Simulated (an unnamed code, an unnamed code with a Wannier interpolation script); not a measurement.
# From a coarse GW mesh to bands everywhere: WS2 (2H monolayer)

Wanted: quasiparticle gap and band widths of WS2 (2H monolayer) over the whole zone.

Program: the unnamed code. Level of theory: PBEsol, Wannier functions and G0W0, plane waves, PAW. Results are calculated unless marked as measured.

**What was measured.**

- Gap 2.4 eV: quasiparticle direct gap at K, n=1 exciton energy plus estimated binding energy; reflectance contrast with empirical exciton scaling; 70 K; monolayer (exfoliated uncapped monolayer on fused silica) on fused silica (“Coulomb engineering of the bandgap in 2D semiconductors”, 2017, arxiv:1702.01204).

- Gap 2.72 eV: quasiparticle gap from STS in WS2 area away from isolated Mo atoms; STS; 87 K; monolayer on graphite (“Microscopic basis for the band engineering of Mo1−xWxS2-based heterojunction”, 2015, pmc:4595798).

- Gap 2.14 eV: transport (quasiparticle) gap of monolayer from electron and hole threshold voltage difference; ionic liquid gated FET transport; 240 K; monolayer (exfoliated monolayer on SiO2/Si covered by DEME-TFSI ionic liquid) (“Mono- and Bilayer WS2 Light-Emitting Transistors”, 2014, arxiv:1403.7551).

- Gap 1.963 eV: optical gap, A exciton PL peak at room temperature; photoluminescence; 300 K; monolayer (pristine CVD-grown monolayer) (“Sulfur Vacancy Related Optical Transitions in Graded Alloys of MoxW1-xS2 Monolayers”, 2023, arxiv:2308.14990).

- Gap 2.019 eV: optical gap, exciton PL peak after stabilisation in air; photoluminescence; 300 K; monolayer (passivated exfoliated monolayer after storage in air) on SiO2/Si (“Synchronized Photoluminescence and Electrical Mobility Enhancement in 2D WS2 through Sequence-Specific Chemical Passivation”, 2024, pmc:11673568).

This is a selection; 30 further reports are not listed.

**1. Set-up**

The cell holds 3 atoms: 1 W and 2 S. Its edges and angles: a = 3.146 Å, b = 3.146 Å, c = 29.500 Å, α = 90.0°, β = 90.0°, γ = 120.0°. Vacuum lies along c.

The structure was relaxed with PBEsol. The structure was generated from a model, not taken from a measurement. The runs that relaxed it are not among those shown. Spin-orbit coupling is left out unless a step names it. The default PAW set here is soft_2. Its files were made with PBE. The Coulomb interaction is cut off across the vacuum.

**2. PBEsol bands**

The cheap functional maps the bands first; the places of the edges decide which points the dearer methods must see.

This step: DFT, PBEsol, plane waves, PAW.

Contents of input.yaml:

```yaml
crystal:
  lattice:
    - [3.1456180949, 0.0, 0.0]
    - [-1.5728090474, 2.7241851808, 0.0]
    - [0.0, 0.0, 29.5]
  atoms:
    - { symbol: W, position: [0.3333333333, 0.6666666667, 0.5] }
    - { symbol: S, position: [0.6666666667, 0.3333333333, 0.5531219032] }
    - { symbol: S, position: [0.6666666667, 0.3333333333, 0.4468780968] }
  periodic: [true, true, false]
kpoints:
  mp_grid: { grid: [12, 12, 1] }
  band_path:
    path:
      - [0, 0, 0]
      - [0.5, 0, 0]
      - [0.3333333333333, 0.3333333333333, 0]
      - [0, 0, 0]
    npoints: 10
hamiltonian:
  xc: pbesol
scf:
  occupations: { method: fermi_dirac, width: 0.02 }
  n_extra_bands: 123
output:
  eigenvalues: true
  fatbands: true
  write_density: true
  write_potential: true
  elf: true
  volumetric_format: npy
```

Run with:

```
dft run input.yaml --threads 12 --pin off --max-ram 27648MiB --backend cpu --events-out ev --progress --plain --runs-dir out
```

Numbers of over 12 decimals in the logs are rounded to 6 here.

Log:

```text
scf.n_extra_bands = 123 over 13 filled bands (N_el = 26.0): the run solves 136 bands
Engine: dft, x86_64-unknown-linux-gnu
Pseudopotentials: kind: paw
Pseudopotential: W, paw, valence charge 14, recommended cutoff 420 eV (normal), W.paw
Pseudopotential: S, paw, valence charge 6, recommended cutoff 420 eV (normal), S.paw
Functional definition: PBEsol
  exchange = pbesol_x
  correlation = pbesol_c
Crystal: 3 atoms, lattice volume = 252.793 Å³
Basis set: ecut = 420 eV, 4923 PW (Γ)
Bands: 136, of which v1, the nominal top of the filled ones, is band 13 counted from 1 (12 counted from 0)
Symmetry: 12 space group operations
Space group: P-6m2 (ITA 187), of the structure as read, at distance tolerance 6.3e-5 Å
k-points: 19 of 144 (time reversal used)
Non-local potential: W, projectors of the file, l = 0: 3, l = 1: 2, l = 2: 2, l = 3: 1
Non-local potential: S, projectors of the file, l = 0: 2, l = 1: 2, l = 2: 2
PAW form: soft (Blöchl's): semilocal exchange-correlation on the pseudo side does not see the compensation charge
PAW frozen core: W, regenerated for the run's functional, and the local potential with it (the file was generated under x = pbe(κ = 0.804, μ = 0.219515), c = pbe(β = 0.066725))
PAW frozen core: S, regenerated for the run's functional, and the local potential with it (the file was generated under x = pbe(κ = 0.804, μ = 0.219515), c = pbe(β = 0.066725))
PAW one-centre angular grid: W, 590 points (default); XC on 64 Gauss nodes
PAW one-centre angular grid: S, 110 points (default); XC on 64 Gauss nodes
Initial density: superposition of atomic densities (neutral atoms: chi_scale 0, normalization atom), corrected by the library's trained network
Initial wavefunctions: pseudopotential atomic-orbital guess
Functional: x = pbesol(κ = 0.804, μ = 0.123457), c = pbesol(β = 0.046)
SCF iter   1: F=—  HF=-12029.066255 eV  |F-HF|=—  |Δ(HF+E_count)|=         —  Δρ=4.29e-3  dr2=1.08e-1  ethr=1.77e-3  ⟨swp⟩=8.7  Hψ=18236  notcnv=0  defer=1663
preconditioner: auto → none  [insulator: Δε(μ)=1.918 eV  Ē_g=30.756 eV  σ=0.020 eV  W_gap=1.00  n_scr=16 (ndim 8)  ℏωp=9.9 eV  f_vac=0.761  D(μ)=0.00/eV (n_scr^D=0)  ε∞_Penn≈1.1]
SCF iter   2: F=—  HF=-12029.108507 eV  |F-HF|=—  |Δ(HF+E_count)|=   4.23e-2  Δρ=6.06e-3  dr2=3.52e-1  ethr=4.15e-4  ⟨swp⟩=3.0  Hψ=3205  notcnv=0  defer=2242  recentre
SCF iter   3: F=—  HF=-12029.050867 eV  |F-HF|=—  |Δ(HF+E_count)|=   5.76e-2  Δρ=1.56e-3  dr2=4.55e-3  ethr=4.15e-4  ⟨swp⟩=2.9  Hψ=684  notcnv=0  defer=2242
SCF iter   4: F=—  HF=-12029.054609 eV  |F-HF|=—  |Δ(HF+E_count)|=   3.74e-3  Δρ=4.70e-4  dr2=4.39e-4  ethr=1.75e-5  ⟨swp⟩=3.3  Hψ=2837  notcnv=0  defer=2253
SCF iter   5: F=—  HF=-12029.054744 eV  |F-HF|=—  |Δ(HF+E_count)|=   1.35e-4  Δρ=2.07e-4  dr2=6.79e-5  ethr=1.69e-6  ⟨swp⟩=3.5  Hψ=700  notcnv=0  defer=2253
SCF iter   6: F=—  HF=-12029.054665 eV  |F-HF|=—  |Δ(HF+E_count)|=   7.92e-5  Δρ=6.32e-5  dr2=8.02e-6  ethr=2.61e-7  ⟨swp⟩=2.8  Hψ=1142  notcnv=0  defer=2253
SCF iter   7: F=—  HF=-12029.054663 eV  |F-HF|=—  |Δ(HF+E_count)|=   2.38e-6  Δρ=2.45e-5  dr2=1.22e-6  ethr=3.08e-8  ⟨swp⟩=3.8  Hψ=759  notcnv=0  defer=2253
SCF iter   8: F=—  HF=-12029.054662 eV  |F-HF|=—  |Δ(HF+E_count)|=   4.35e-7  Δρ=7.87e-6  dr2=1.44e-7  ethr=4.71e-9  ⟨swp⟩=3.0  Hψ=714  notcnv=0  defer=2253
SCF iter   9: F=-12029.054662 eV  HF=-12029.054662 eV  |F-HF|=3.40e-9  |Δ(HF+E_count)|=   5.31e-8  Δρ=1.32e-6  dr2=4.52e-9  ethr=3.85e-10  ⟨swp⟩=24.7  Hψ=41276  notcnv=0
SCF 1 converged in 9 iterations: F = -12029.054662 eV  dr2 = 4.52e-9
[...]
NSCF: frozen V_eff on 31 k-points
WARN: The output density's exchange-correlation potential varies sharply where the density is thin. Do not read a vacuum level from v_tot or v_xc, or from such a field of the output density. On a cell that repeats whose density bears no net charge and no dipole along the vacuum's axis use v_es (v_loc + v_h of the components); under efield.dipole_correction with no amplitude use v_es + v_field, which holds any externa [...]
SCF converged after 9 iterations
Free energy (F): -12029.054662 eV
Harris-Foulkes:  -12029.054662 eV  (|F-HF|=3.40e-9)
Internal energy: -12029.054662 eV  (E = F + TS)
E sigma→0 (E₀):  -12029.054662 eV
Fermi energy:    -4.771036 eV
--- Per-component energies (eV) ---
  E_band       = -623.218592
  E_kinetic    = 666.949286
  E_local      = -44001.032123  (includes V_loc(G=0)·N_el)
  E_nonlocal   = 60.298966
  E_hartree    = 21601.427503
  E_xc         = -458.639213
  E_vxc        = -414.864766  (∫ρ·V_xc dr)
  E_paw        = -9604.533607  (= ΣΔE_a)
  E_vpaw       = -137.421479  (= ΣTr[D̂ρ^β])
  E_aug_tail   = -0.000065  (compensation charges beyond the density's cutoff)
  E_ewald      = 19706.128900
  E_core_change = 0.345691  (= ΣΔE_core)
  E_smearing   = -0.000000  (= −TS)
  E_closure    = -0.000000  (closes the sum)
  Σ components = -12029.054662   (vs F -12029.054662, Δ=0.00e0)
--- Band table (eV; the first three rows and the last of 19) ---
  k-point 0: bands = [... 9 lower, -7.9215, -7.3072, -7.3072, -5.8664, -2.7489, -2.7489, -2.5721, -2.5721, ... 119 higher]
  k-point 1: bands = [... 9 lower, -8.3145, -7.4966, -7.1232, -5.9152, -2.8852, -2.8601, -2.6828, -2.5251, ... 119 higher]
  k-point 2: bands = [... 9 lower, -8.1435, -7.9363, -7.1261, -6.1611, -3.3449, -2.9208, -2.8557, -2.0154, ... 119 higher]
  k-point 18: bands = [... 9 lower, -9.6366, -9.0473, -8.1390, -5.7393, -3.8019, -2.4369, -1.5755, 0.0267, ... 119 higher]
  ° read free of the cell's end (the report's vacuum.weakly_bound_levels)
  °? not known for the slab's own: over its row's bound_up_to_ev there, or no deeper under its free states than its continued_xc_part_ev in size
```

The job ended after 13 s (12 threads of Intel Xeon 6975P-C (Granite Rapids), shared host; peak memory 2.7 GiB; 2.4 min of CPU time).

This step gave:

- filled bands: 13
- gap: 1.937 eV
- valence top at: K
- conduction bottom at: K
- least direct gap: 1.937 eV

The gap is direct, at (0.333, 0.333, 0.000).

The electronic bands at the labelled points (eV, zero at the top of the highest nominally filled band):

```
  point  band 10  band 11  band 12  band 13  band 14  band 15  band 16  band 17
      Γ    -2.18    -1.57    -1.57    -0.13     2.99     2.99     3.17     3.17
halfway    -2.68    -1.96    -1.66    -0.92     2.32     2.64     3.24     4.24
      M    -3.44    -2.17    -1.18    -0.95     3.01     3.43     4.07     4.86
halfway    -3.49    -2.80    -2.17    -0.44     2.67     3.71     3.84     4.90
      K    -3.90    -3.31    -2.40     0.00     1.94     3.30     4.16     5.77
halfway    -3.51    -2.26    -1.34    -0.89     2.02     2.89     3.05     4.70
      Γ    -2.18    -1.57    -1.57    -0.13     2.99     2.99     3.17     3.17
```

Electrostatic potential energy in the ca plane at fractional y = 0.333, with atoms of S within 0.2 Å of it. With pseudopotentials it is smooth inside the atoms' cores, unlike the true potential.

Ten even steps from '0' (-41 eV) to '9' (0 eV), each cell a mean:
```
99999999999999999974347777763368999999999999
99999999999999999840004888610017999999999999
99999999999999999820103788501106999999999999
99999999999999999850005788620027999999999999
99999999999999999985457777764479999999999999
99999999999999999998887645788899999999999999
99999999999999999999987534689999999999999999
99999999999999999998887655788899999999999999
```
Columns run along c (16.0 Å, from fractional 0.20 to 0.74 of the cell; values clipped at the 3rd and 97th percentile), rows up along a (3.1 Å). Atoms in or near the plane, at fractional coordinates: S at (0.55, 0.67), S at (0.45, 0.67).

Valence density in the ca plane at fractional y = 0.333, with atoms of S within 0.2 Å of it. It is the smooth field of the valence electrons, not physical close to the nuclei.

Ten even steps from '0' (0.0 e/Å³) to '9' (1.2 e/Å³), each cell a mean:
```
00000000000000000136775333467742000000000000
00000000000000000279797322598894100000000000
00000000000000000387277422683495100000000000
00000000000000000269897323598884100000000000
00000000000000000135664333456641000000000000
00000000000000000011223465322210000000000000
00000000000000000001112586321100000000000000
00000000000000000012333454333210000000000000
```
Columns run along c (16.0 Å, from fractional 0.20 to 0.74 of the cell), rows up along a (3.1 Å). Atoms in or near the plane, at fractional coordinates: S at (0.55, 0.67), S at (0.45, 0.67).

**3. Wannier functions (S:3p W:5d) on 24×24×1**

Localised functions give a small Hamiltonian that interpolates between mesh points at no cost.

This step: maximally localised Wannier functions, PBEsol, plane waves, PAW.

input.yaml, the sections that differ from step 2:

```yaml
kpoints:
  mp_grid: { grid: [12, 12, 1] }
scf:
  occupations: { method: fixed }
  n_extra_bands: 123
output:
  wannier:
    kmesh: [24, 24, 1]
    projections: [{ species: S, l: p, shell: 3 }, { species: W, l: d, shell: 5 }]
    minimise: true
    write_hr: true
    seedname: w
    conv_tol: 1.0e-07
    max_iter: 4000
    disentanglement:
      window: [-12.53, 1.03]
      frozen_window: [-12.53, -2.7]
      conv_tol: 1.0e-08
# crystal, hamiltonian: as in step 2
```

Log:

```text
[...]
Crystal: 3 atoms, lattice volume = 252.793 Å³
Basis set: ecut = 420 eV, 4923 PW (Γ)
Bands: 136, of which v1, the nominal top of the filled ones, is band 13 counted from 1 (12 counted from 0)
Symmetry: 12 space group operations
[...]
k-points: 19 of 144 (time reversal used)
[...]
SCF iter   1: F=—  HF=-12029.066003 eV  |F-HF|=—  |Δ(HF+E_count)|=         —  Δρ=4.31e-3  dr2=1.10e-1  ethr=1.77e-3  ⟨swp⟩=6.1  Hψ=9515  notcnv=0  defer=2297
[...]
SCF iter   8: F=-12029.054662 eV  HF=-12029.054662 eV  |F-HF|=7.00e-8  |Δ(HF+E_count)|=   2.98e-7  Δρ=6.84e-6  dr2=9.39e-8  ethr=3.85e-10  ⟨swp⟩=26.6  Hψ=47409  notcnv=0
SCF 1 converged in 8 iterations: F = -12029.054662 eV  dr2 = 9.39e-8
[...]
NSCF: frozen V_eff on 64 k-points
the Wannier pass solved 64 of the 576 points of its mesh, and has the states at the others by symmetry: states obtained by the crystal's operations at points that were solved too leave a residual of 6.46e-13 eV (read by the count's bands and the next), within 8.33e-6 eV
SCF converged after 8 iterations
Free energy (F): -12029.054662 eV
[...]
Internal energy: -12029.054662 eV  (E = F + TS)
E sigma→0 (E₀):  -12029.054662 eV
Fermi energy:    -5.739265 eV
[...]
--- Band table (eV; the first three rows and the last of 19) ---
  k-point 0: bands = [... 9 lower, -7.9216, -7.3073, -7.3073, -5.8664, -2.7490, -2.7490, -2.5721, -2.5721, ... 119 higher]
  k-point 1: bands = [... 9 lower, -8.3146, -7.4967, -7.1233, -5.9152, -2.8853, -2.8601, -2.6829, -2.5252, ... 119 higher]
  k-point 2: bands = [... 9 lower, -8.1435, -7.9363, -7.1262, -6.1612, -3.3450, -2.9208, -2.8557, -2.0154, ... 119 higher]
  k-point 18: bands = [... 9 lower, -9.6366, -9.0474, -8.1390, -5.7393, -3.8019, -2.4369, -1.5755, 0.0267, ... 119 higher]
  ° read free of the cell's end (the report's vacuum.weakly_bound_levels)
[...]
Wannier search: line search 1 of at most 4000: gauge-dependent spread (as the search counts it) 1.5996330 Å², largest recent change 3.7e-1 Å² and fall left 5.8e-5 Å² against conv_tol 1.0e-7 Å², 0 stops escaped
```

Wall time 25 s (12 threads); peak memory 7 GiB; 4.4 min of CPU time.

Numbers from this step:

```
gauge-invariant spread     : 20.75 Å²
diagonal spread            : 0.05477 Å²
off-diagonal spread        : 1.521 Å²
total spread               : 22.33 Å²
least projectability       : 0.4450
localisation steps         : 30
disentanglement steps      : 118
r.m.s. interpolation error : 1.01e-4 eV
r.m.s. error near the gap  : 1.35e-4 eV
```

Near the gap the model misses directly solved bands by 0.1 meV r.m.s. and by 1 meV at most in the window tested. This tests the starting bands, not the corrections carried with them.

Wannier functions, by row:

```
function   x (Å)  y (Å)  z (Å)  spread (Å²)  nearest atom  distance (Å)
       1   1.487  0.958  16.32        1.877            S2           0.1
       2   1.659  0.958  16.32        1.877            S2           0.1
       3   1.573  0.808  16.32        1.878            S2           0.1
       4   1.487  0.958  13.19        1.877            S3           0.1
       5   1.659  0.958  13.19        1.877            S3           0.1
       6   1.573  0.808  13.18        1.878            S3           0.1
       7   0.117  1.884  14.75        2.082            W1         0.135
       8   0.001  1.756  14.75        2.408            W1          0.06
       9  -0.001  1.877  14.75        2.408            W1         0.061
      10       0  1.681  14.75        2.082            W1         0.135
      11  -0.117  1.884  14.75        2.082            W1         0.135
```

Frozen up to 3.04 eV; above it the model need not follow the bands. The electronic bands at the labelled points (eV, zero at the valence-band top):

(Unchanged from step 2.)

The same for Kohn-Sham, solved directly:

```
point  band 10  band 11  band 12  band 13  band 14  band 15  band 16  band 17
    Γ    -2.18    -1.57    -1.57    -0.13     2.99     2.99     3.17     3.17
    M    -3.44    -2.17    -1.18    -0.95     3.01     3.43     4.07     4.86
    K    -3.90    -3.31    -2.40     0.00     1.94     3.30     4.16     5.77
    Γ    -2.18    -1.57    -1.57    -0.13     2.99     2.99     3.17     3.17
```

**4. G0W0 at every point of the mesh: 12×12×1 mesh, 410 empty bands, screening to 80 eV**

G0W0 replaces the xc potential by the self-energy, built once from these orbitals. Only a window of levels is corrected, while the sums run over the empty bands that the input names.

This step: G0W0 on PBEsol, plane waves, PAW.

input.yaml, the sections that differ from step 3:

```yaml
scf:
  occupations: { method: fixed }
gw:
  n_empty_bands: 410
  ecut_chi: 80.0
  qp_bands: [v7, c3]
  screening: { model: contour_deformation }
# crystal, kpoints, hamiltonian: as in step 3
# output: removed
```

Log:

```text
[...]
Crystal: 3 atoms, lattice volume = 252.793 Å³
Basis set: ecut = 420 eV, 4923 PW (Γ)
Bands: 17, of which v1, the nominal top of the filled ones, is band 13 counted from 1 (12 counted from 0)
Symmetry: 12 space group operations
[...]
k-points: 19 of 144 (time reversal used)
[...]
SCF iter   1: F=—  HF=-12029.063285 eV  |F-HF|=—  |Δ(HF+E_count)|=         —  Δρ=4.42e-3  dr2=1.17e-1  ethr=1.77e-3  ⟨swp⟩=8.0  Hψ=2259  notcnv=0  defer=34
[...]
SCF iter   9: F=-12029.054662 eV  HF=-12029.054662 eV  |F-HF|=4.04e-10  |Δ(HF+E_count)|=   4.75e-8  Δρ=5.99e-7  dr2=7.46e-10  ethr=3.85e-10  ⟨swp⟩=12.0  Hψ=2106  notcnv=0
SCF 1 converged in 9 iterations: F = -12029.054662 eV  dr2 = 7.46e-10
[...]
G₀W₀ screening: q 1/19
[... further progress lines ...]
SCF converged after 9 iterations
Free energy (F): -12029.054662 eV
[...]
Internal energy: -12029.054662 eV  (E = F + TS)
E sigma→0 (E₀):  -12029.054662 eV
Fermi energy:    -5.739183 eV
[...]
--- Band table (eV; the first three rows and the last of 19) ---
  k-point 0: bands = [... 9 lower, -7.9214, -7.3071, -7.3071, -5.8663, -2.7488, -2.7488, -2.5720, -2.5720]
  k-point 1: bands = [... 9 lower, -8.3144, -7.4966, -7.1231, -5.9151, -2.8851, -2.8600, -2.6827, -2.5250]
  k-point 2: bands = [... 9 lower, -8.1434, -7.9362, -7.1261, -6.1610, -3.3449, -2.9207, -2.8556, -2.0153]
  k-point 18: bands = [... 9 lower, -9.6365, -9.0472, -8.1389, -5.7392, -3.8019, -2.4368, -1.5754, 0.0268]
--- G₀W₀: contour deformation, 7 samples at zero and on the imaginary axis and 6 off it, 144 q-points, 410 empty bands' worth ---
  eigenvalues of the whole cell's RPA ε∞ on this k-mesh (on a slab, of 1 + 4πα/V) = 1.1668, 3.5986, 3.5986; static W/v taken at q = 0 is 0.505148
    ik  band        ε_KS         Σx   Σc(E_QP)       V_xc       Z   E_QP_lin       E_QP  E_QP is
     0     7    -12.2355   -19.3526     4.4222   -14.6277  0.6436   -12.5397   -12.5382  root
     0     8     -8.5927   -20.4143     2.3997   -17.7866  0.7024    -8.8220    -8.8207  root
     0     9     -8.5927   -20.4143     2.3997   -17.7866  0.7024    -8.8220    -8.8207  root
     0    10     -7.9214   -17.6193     2.6259   -14.4151  0.7224    -8.5110    -8.4998  root
     0    11     -7.3071   -20.2707     1.5849   -18.4572  0.7391    -7.5368    -7.5357  root
     0    12     -7.3071   -20.2707     1.5849   -18.4572  0.7391    -7.5368    -7.5357  root
     0    13     -5.8663   -18.1673     0.7947   -17.1340  0.7426    -6.1059    -6.1049  root
     0    14     -2.7488   -13.6594    -3.9538   -18.3685  0.7426    -1.9792    -1.9934  root
     0    15     -2.7488   -13.6594    -3.9538   -18.3685  0.7426    -1.9792    -1.9934  root
     0    16     -2.5720   -13.9247    -3.8722   -18.4765  0.7257    -1.8783    -1.8924  root
     1     7    -12.0922   -19.3321     4.3356   -14.6800  0.6769   -12.4209   -12.4089  root
     1     8     -8.9007   -20.2140     2.5590   -17.4182  0.6995    -9.1384    -9.1374  root
     1     9     -8.4731   -20.3758     2.3519   -17.7876  0.7068    -8.7115    -8.7094  root
     1    10     -8.3144   -18.6664     2.5063   -15.7040  0.7164    -8.7784    -8.7704  root
[...]
18    12     -8.1389   -19.8952     2.7573   -16.6897  0.7085    -8.5944    -8.5871  root
    18    13     -5.7392   -18.7962     0.3922   -18.2745  0.7470    -5.8689    -5.8687  root
    18    14     -3.8019   -15.8467    -3.4869   -20.0500  0.7480    -3.0754    -3.0856  root
    18    15     -2.4368   -12.0471    -4.2252   -17.0213  0.7456    -1.6725    -1.6878  root
    18    16     -1.5754   -14.8561    -4.7550   -20.2873  0.7024    -0.8740    -0.8992  root
```

It took 11 min on 12 threads; peak memory 8.2 GiB; 1.6 h of CPU time.

Numbers from this step:

- bands summed: 423
- plane waves in the screening matrix: 391
- q-points in the mesh: 144
- G0W0 gap on the mesh: 2.783 eV
- k of the valence top: 0.3333, 0.3333, 0
- k of the conduction bottom: 0.3333, 0.3333, 0
- starting gap on the mesh: 1.937 eV
- Z at the valence top: 0.7470
- Z at the conduction bottom: 0.7480
- least direct G0W0 gap on the computed points: 2.783 eV

The gap on the mesh goes from 1.94 eV to 2.78 eV, a correction of +0.85 eV. Between the two edge states, bare exchange in place of the xc potential would open the gap by 4.72 eV, and correlation takes back 3.88 eV.

(Continued in part 2 of 2.)

[Paths, hosts, dates, memory and timing lines, banners, echoed tables and standing remarks are left out of the program output.]

[Logs are printed without paths, hosts, clocks, repeated set-up lines and the standing remarks that a program may print on its own settings, such as how far it seeks lower states.]

[Runs of the session that timed out or met a known fault of the program may be left out.]

[Hosts, paths, dates, database ids (printed as entryN), source tags and the programs' standing remarks are cut or masked in the printed files.]
